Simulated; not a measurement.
# H_i (bond centre, by S) in CdS (P6_3mc), charge −1, part 2 of 2

One charge state (−1) of a hydrogen interstitial in CdS (P6_3mc), run in a cell of 72 host atoms with 1 H put in.

Plane-wave PAW DFT, r2SCAN; relaxation and single points of a defect supercell at fixed charge in a uniform background.

So far: The structure; Relaxing the atoms, r2SCAN.

**2. Relaxing the atoms, r2SCAN (continued)**

Level of this step: plane-wave PAW DFT, r2SCAN; relaxation of all atoms of a defect supercell at fixed charge in a uniform background; PAW set soft_1.

Relaxation path (22 of 29):

```csv
step,energy less that of the first step (eV),largest force component (eV/Å)
1,0.0000,9.3858
2,-2.4983,3.5872
4,-3.3706,0.1303
5,-3.3894,0.2470
6,-3.4556,0.5022
8,-3.6211,0.7697
9,-3.7313,0.7485
10,-3.9747,0.8095
12,-4.3882,0.4032
13,-4.4907,0.4361
14,-4.5628,0.2499
16,-4.6465,0.3934
17,-4.6676,0.0985
18,-4.6817,0.0595
20,-4.6937,0.0608
21,-4.7087,0.1138
22,-4.7569,0.2838
24,-5.0017,0.4782
25,-5.1164,0.2068
26,-5.1723,0.1289
28,-5.1894,0.0415
29,-5.1911,0.0130
```

Relaxation step 27 was tried and not accepted.

The atoms that moved most (Å, from the sites as typed, ahead of the random displacement, the mean shift of all atoms taken out):

```csv
atom,dx,dy,dz,length
H73,2.026,0.015,1.081,2.296
Cd62,-0.039,-0.382,0.078,0.392
Cd30,0.304,0.205,0.080,0.375
Cd54,-0.282,0.145,0.033,0.319
S35,-0.167,0.083,-0.169,0.252
S27,-0.013,-0.129,-0.157,0.204
S59,0.089,0.050,-0.156,0.186
S67,-0.024,-0.148,0.080,0.170
```

The largest force component ends at 0.0130 eV/Å, within the tolerance of 0.02 eV/Å. The energy fell by 5.19 eV, counted from the randomly displaced start.

Neighbours of H73 at the end:

```csv
atom,distance (Å)
Cd30,2.081
Cd62,2.090
Cd54,2.234
S35,3.033
S59,3.037
S27,3.039
S32,3.130
S64,3.130
S56,3.133
```

**3. Single point**

The relaxed structure is kept and the sampling changed to a 2×2×2 shifted mesh. This run also reports how far each state near the gap is spread.

The sampling is now a 2×2×2 shifted mesh.

qm1.point/input.yaml reads:

```yaml
crystal:
  checkpoint: "../qm1.relax.run"
  host: checkpoint
total_charge: -1
basis:
  ecutwfc: 500
  xc_grid: 2
hamiltonian:
  xc: r2scan
  pseudopotentials: { kind: paw, paw: { folder: soft_1 } }
kpoints:
  mp_grid: { grid: [2, 2, 2], shift: [0.5, 0.5, 0.5] }
scf:
  occupations: { method: fermi_dirac, width: 0.01 }
  max_iter: 80
output:
  forces: true
  eigenvalues: true
  charged_corrections:
    epsilon: [6.29, 6.29, 6.38]
    static_epsilon: [9.82, 9.82, 10.49]
    defect_position: [0.5, 0.333333, 0.46925]
  eigenstates: { localisation: true }
  populations: true
  band_densities: [{ bands: [v1, v1] }, { bands: [c1, c1] }]
  write_density: true
  write_potential: true
  volumetric_format: npy
checkpoint:
  read: "../qm1.relax.run"
  write: "../qm1.point.run"
  compress: false
  write_wavefunctions: false
  write_every: 100000
```

Started as:

```console
$ dft run input.yaml --threads 9 --pin off --max-ram 37683MiB --backend cuda --events-out ev --progress --plain --runs-dir out
```

Numbers of over 12 decimals in the logs are rounded to 6 here.

Log:

```text
[...]
crystal.checkpoint: the structure is that of <dir>, a `relax` run, at its step 29: its result, under r2scan at a charge of -1 e; 73 atoms read, 0 with a starting moment; crystal.structure_sha256 for this input is
[...]
GPU FFT provider: cuFFT
GPU libraries: cuBLAS 13.8.2, cuFFT 12.4.0, cuSOLVER 12.3.4
Crystal: 73 atoms, lattice volume = 1829.072 Å³
Basis set: ecut = 500 eV, 46549 PW (Γ), exchange–correlation on 192×192×200 points (8 copies of the dense FFT grid, shifted against one another)
Bands: 563, of which v1, the nominal top of the filled ones, is band 469 counted from 1 (468 counted from 0)
Symmetry: 1 space group operations
[...]
k-points: 4 of 8 (time reversal used)
[...]
Stability of the state it starts from, as read at its close in the unpolarized treatment: not read negative (Ritz values of 1 − χ₀K, real part plus size of imaginary part, from 0.96 to 1.1, by its mixing steps under no symmetry)
[...]
GPU buffer pool allocated for 921600 grid points (all kernels)
[...]
SCF iter   6: F=-330330.864845 eV  HF=-330330.864845 eV  |F-HF|=2.14e-8  |Δ(HF+E_count)|=   9.77e-8  Δρ=1.81e-6  dr2=7.74e-8  dr2_τ=5.43e-9  ethr=1.07e-11  ⟨swp⟩=13.2  Hψ=19469  notcnv=0
SCF 1 converged in 6 iterations: F = -330330.864845 eV  dr2 = 7.74e-8
[...]
SCF converged after 6 iterations
Free energy (F): -330330.864845 eV
[...]
Internal energy: -330330.864845 eV  (E = F + TS)
E sigma→0 (E₀):  -330330.864845 eV
Fermi energy:    7.798494 eV
[...]
--- Forces (eV/Å), atoms counted from 1 ---
  atom   1  Cd    -0.02180012     0.00795530     0.01508822
  atom   2  Cd     0.01755202    -0.00994248     0.02084866
  atom   3  S     -0.01167731    -0.01148071    -0.00055555
  [... 23 atoms left out ...]
  atom  27  S     -0.02054173     0.01517654     0.00471186
  [... 2 atoms left out ...]
  atom  30  Cd    -0.00019948    -0.01145182     0.00641726
  [... 1 atom left out ...]
  atom  32  S      0.02205701    -0.00684820    -0.02988532
  atom  33  Cd    -0.01890304     0.00966563     0.00784161
  [... 1 atom left out ...]
  atom  35  S     -0.00641307     0.00215947    -0.01133979
  [... 1 atom left out ...]
  atom  37  Cd    -0.01874276     0.01020210     0.00969690
  atom  38  Cd     0.01098705    -0.00495414     0.00979337
  [... 23 atoms left out ...]
  atom  62  Cd     0.01092845     0.00407750     0.00854671
  [... 10 atoms left out ...]
  atom  73  H      0.01339496    -0.00571861    -0.00293628
  max |Σ_I F_I| component: 8.00e-3 eV/Å
[...]
F Makov-Payne    = n/a  (the rows are of the electrons' constant alone; dft place-levels tells what screens the charge)
[...]
--- Band table (eV) ---
[...]
[... further k-points left out ...]
--- Löwdin populations: 73 sites ---
  site symbol       q [e]
     0     Cd     18.7100
     1     Cd     18.7043
     2      S      7.0981
  [... 23 atoms left out ...]
    26      S      7.1250
  [... 2 atoms left out ...]
    29     Cd     18.6978
  [... 1 atom left out ...]
    31      S      7.1111
    32     Cd     18.7018
  [... 1 atom left out ...]
    34      S      7.1302
  [... 1 atom left out ...]
    36     Cd     18.7057
    37     Cd     18.7010
  [... 23 atoms left out ...]
    61     Cd     18.6977
  [... 10 atoms left out ...]
    72      H      1.6201
  spilling = 0.007112 (of n_electrons = 938.000000)
--- Band densities, each state counted as filled ---
  window                                       electrons  max residual (eV)  cut levels
  bands: [v1, v1]                               2.000000             3.2e-9           0
  bands: [c1, c1]                               2.000000             1.2e-4           0
```

It took 17 s on 1 × NVIDIA H100 80GB HBM3 with 9 threads of AMD EPYC 7R13 (Zen 3), shared host; peak memory 4.4 GiB; 91 s of CPU time.

The column dr2 measures how far the density is from self-consistency, as an energy; F and HF (Harris–Foulkes) agree once it is small.

Under r2SCAN at a 2×2×2 shifted mesh the largest force component on this structure is 0.03 eV/Å.

States next to the filling edge at the first k-point, on the run's own zero (eigenstates.tsv). The participation number counts the atoms that a state is spread over, of 73; bands count from 0.

```csv
spin,band,energy (eV),occupation,participation,largest share on,share
both,463,5.915,2.00,44.1,S3,0.04
both,464,5.934,2.00,45.2,S27,0.05
both,465,5.963,2.00,37.0,S35,0.06
both,466,6.076,2.00,50.3,S35,0.03
both,467,6.143,2.00,36.7,S51,0.06
both,468,6.978,2.00,7.0,H73,0.34
both,469,9.047,0.00,70.4,Cd18,0.02
both,470,9.579,0.00,58.7,Cd66,0.03
both,471,9.659,0.00,57.3,Cd29,0.03
both,472,9.871,0.00,65.9,Cd18,0.03
both,473,10.125,0.00,63.0,Cd62,0.04
```

Under r2SCAN at the first k-point of a 2×2×2 shifted mesh, the highest filled state is spread over 7 of 73 atoms, and the lowest empty one, 2.07 eV above it, is spread over 70 of 73 atoms.

Löwdin populations of the atoms near the centre, and their excess over far atoms of the same element, which can also hold differences between inequivalent host sites (the log counts sites from 0):

```csv
atom,distance from the centre (Å),electrons,excess
Cd30,1.15,18.698,-0.007
S35,1.42,7.130,0.007
H73,2.29,1.620,-
Cd62,2.91,18.698,-0.007
S3,3.08,7.098,-0.025
Cd38,3.28,18.701,-0.004
S32,3.28,7.111,-0.012
S27,3.32,7.125,0.002
```

Smooth density of the highest filled band in the ab plane at fractional z = 0.469, through the centre, with atoms of S and Cd within 0.45 Å of it.

Values in units of 1e-2 Å⁻³, 13 rows by 16 columns, each cell a mean:
```
0.0 0.0 0.0 0.0 0.0 0.0 0.1 0.2 0.2 0.1 0.0 0.0 0.0 0.0 0.0 0.0
0.1 0.0 0.0 0.0 0.1 0.1 0.1 0.2 0.1 0.2 0.1 0.0 0.0 0.0 0.2 0.2
0.0 0.0 0.0 0.1 0.2 0.0 0.0 0.1 0.3 0.2 0.0 0.0 0.0 0.1 0.2 0.1
0.0 0.0 0.2 0.2 0.0 0.0 0.0 0.1 0.3 0.2 0.0 0.0 0.1 0.8 0.6 0.1
0.0 0.1 0.0 0.0 0.0 0.0 0.0 0.0 0.1 0.0 0.0 0.0 0.1 0.2 0.0 0.0
0.1 0.3 0.1 0.0 0.0 0.0 0.1 0.4 0.2 0.1 0.1 0.1 1.6 0.3 0.1 0.0
0.2 0.1 0.1 0.2 0.2 0.1 0.1 0.3 0.6 2.7 0.7 0.7 0.9 1.1 2.1 0.2
0.1 0.1 0.3 0.2 0.3 0.1 0.1 0.3 3.9 3.7 0.5 0.7 0.3 3.8 2.6 0.1
0.0 0.0 0.0 0.0 0.0 0.0 0.0 0.2 0.6 0.6 2.2 1.4 0.1 0.5 0.1 0.0
0.0 0.0 0.0 0.0 0.0 0.0 0.3 1.1 0.7 0.5 0.8 0.3 1.0 0.2 0.0 0.0
0.0 0.0 0.0 0.1 0.6 0.2 0.9 0.6 0.9 2.2 0.5 0.3 1.2 0.3 0.3 0.0
0.0 0.1 0.2 0.2 0.8 0.1 0.0 0.4 3.2 3.2 0.3 0.0 0.1 0.4 0.2 0.1
0.0 0.1 0.2 0.0 0.1 0.0 0.0 0.1 0.2 0.1 0.0 0.0 0.0 0.0 0.1 0.1
```
Columns run along a (12.5 Å), rows up along b (12.5 Å). Atoms in or near the plane, at fractional coordinates: S at (0.23, 0.12), Cd at (0.11, 0.22), S at (0.22, 0.44), Cd at (0.11, 0.56), S at (0.22, 0.78), Cd at (0.11, 0.89), Cd at (0.44, 0.56), S at (0.55, 0.78), Cd at (0.44, 0.89), S at (0.88, 0.12), S at (0.88, 0.76), Cd at (0.78, 0.89).

Smooth density of the lowest empty band in the ab plane at fractional z = 0.469, through the centre, with atoms of S and Cd within 0.45 Å of it.

Values in units of 1e-3 Å⁻³, 13 rows by 16 columns, each cell a mean:
```
1.2 1.1 0.8 1.3 0.5 0.4 0.6 0.2 0.5 0.4 0.3 0.9 0.9 0.8 1.3 0.9
0.8 0.8 0.7 0.8 0.7 0.3 0.5 0.5 0.5 0.8 0.5 0.7 0.8 0.7 0.8 0.6
1.0 1.2 1.1 3.9 2.7 0.5 1.0 0.6 3.0 3.7 0.8 1.2 0.9 2.2 5.9 2.2
0.6 0.3 1.6 2.6 0.8 0.8 0.7 0.9 2.6 1.1 0.4 0.6 0.7 2.6 2.2 0.6
0.4 0.5 0.4 0.8 0.9 0.9 0.8 0.4 0.4 0.4 0.3 0.5 1.0 1.1 0.7 0.4
0.3 0.5 0.5 0.8 0.5 0.6 0.6 0.4 0.4 0.4 0.4 0.8 1.4 1.3 0.6 0.4
0.3 0.6 0.5 2.7 2.4 0.3 0.5 0.3 1.2 1.4 0.4 0.4 0.4 0.4 1.9 1.5
0.4 0.3 2.0 3.7 1.2 0.3 0.4 0.9 1.3 0.3 0.2 0.3 0.2 0.5 1.4 0.6
0.4 0.4 0.6 0.7 0.5 0.4 0.4 0.5 0.3 0.2 0.5 0.3 0.2 0.4 0.5 0.4
0.8 1.0 0.8 1.2 0.5 0.5 1.2 0.7 0.4 0.3 0.3 0.2 0.5 1.1 0.7 0.4
0.6 0.8 0.6 1.6 2.0 0.9 1.9 0.7 0.3 0.3 0.3 0.5 1.4 1.2 2.1 1.5
1.1 1.0 1.9 5.9 2.3 0.7 0.9 0.7 1.9 1.2 0.5 0.8 0.8 2.9 5.0 1.5
1.0 0.5 1.1 1.9 0.5 0.4 0.3 0.7 1.4 0.5 0.3 0.4 0.5 1.8 1.2 0.6
```
Columns run along a (12.5 Å), rows up along b (12.5 Å). Atoms in or near the plane, at fractional coordinates: S at (0.23, 0.12), Cd at (0.11, 0.22), S at (0.22, 0.44), Cd at (0.11, 0.56), S at (0.22, 0.78), Cd at (0.11, 0.89), Cd at (0.44, 0.56), S at (0.55, 0.78), Cd at (0.44, 0.89), S at (0.88, 0.12), S at (0.88, 0.76), Cd at (0.78, 0.89).

Valence density in the ab plane at fractional z = 0.469, through the centre, with atoms of S and Cd within 0.45 Å of it. It is the smooth field of the valence electrons, not physical close to the nuclei.

Ten steps, logarithmic in the rise over the least value, from '0' (0 e/Å³) to '9' (13 e/Å³), each cell a mean:
```
00134432100000124331000000134421000
02578752100012578641000012688631000
24899742222125899632222126999621111
35786333443336886333443236876333332
23332344443223432344443223433344443
11112444442111112444432111123444432
00012344321000013444321000123444320
00012332110000012332100000123332100
00124432100000134431000000112210000
01478752100012588641000001344210000
23799742222125898632221125776311122
34777433343336775333333247885323333
23332344443223332344443346653344443
11112444442111113444432222222344432
00012344321000012343211111112343310
00012332110000012222110000112322100
00123432100000024553110011355321000
01468752100001257874110125887410000
24799842222212478852111247986312222
35787433444322355433332346642234433
23443344444321122334443222222444443
11112344443200012344432100123444432
00012344431000013444321000123443210
00012232210000012332100000122322100
```
Columns run along a (12.5 Å), rows up along b (12.5 Å). Atoms in or near the plane, at fractional coordinates: S at (0.23, 0.12), Cd at (0.11, 0.22), S at (0.22, 0.44), Cd at (0.11, 0.56), S at (0.22, 0.78), Cd at (0.11, 0.89), Cd at (0.44, 0.56), S at (0.55, 0.78), Cd at (0.44, 0.89), S at (0.88, 0.12), S at (0.88, 0.76), Cd at (0.78, 0.89).

From the caveats of place-levels on the r2SCAN run of this state at a 2×2×2 shifted mesh, each cut to its opening words:

- charge −1: its displacements don't fall off away from the defect: farther atoms stand 0.056 Å off the host's places

**4. Summary of results**

```yaml
charge: −1
total_moment: none, the run has no spin polarisation
energy_gained_in_the_first_finished_relaxation_of_this_state_as_set_up: 5.19 eV, from the start as set up
largest_displacement_from_the_places_given_at_the_start: 2.30 Å
neighbours_of_h73: Cd 2.08, Cd 2.09, Cd 2.23, S 3.03, S 3.04, S 3.04 Å
highest_filled_state_at_the_first_k_point: spread over 7 of 73 atoms
lowest_empty_state_at_the_first_k_point: 2.07 eV above it, spread over 70 of 73 atoms
```

What this shows: At charge −1 the cell relaxes by 5.19 eV from its start (a figure that depends in part on that start) in its first finished relaxation; after the last one (r2SCAN) atoms stand up to 2.30 Å from the places given at the start; at the first k-point the highest filled state is spread over 7 of 73 atoms and the lowest empty one lies 2.07 eV above it. place-levels (r2SCAN) holds charge −1 at 0 μB, and puts (0/−1) at 1.19 eV (with band filling) (no change of the lowest state) above the valence top, with a gap of 1.63 eV. The energy fell by 5.191 eV from the randomly displaced start; against the sites as typed, H73 ends farthest off, by 2.30 Å, once the mean shift is taken out. H73 ends 2.29 Å from where it was put, so the defect's name tells the start alone. Against a neutral run at the same places, place-levels reads the difference in charge as narrow (1.51 Å where it is widest against the cell, wide from 1.87 Å); the carrier so read can be that of either run. What this leaves open: r2SCAN makes the gap too small and tends to spread out bound carriers; spin–orbit coupling, which can matter with heavy atoms, is left out.

[Logs are printed without paths, hosts, clocks, repeated set-up lines and the standing remarks that a program may print on its own settings, such as how far it seeks lower states.]

[Hosts, paths, dates, database ids (printed as entryN), source tags and the programs' standing remarks are cut or masked in the printed files.]

[A defect's name tells the site on which it was built; relaxed atoms can leave that site.]

[For some hosts the program warned that the k-mesh of the response run may be too coarse for force constants and the static dielectric constant; such warnings are not shown here.]
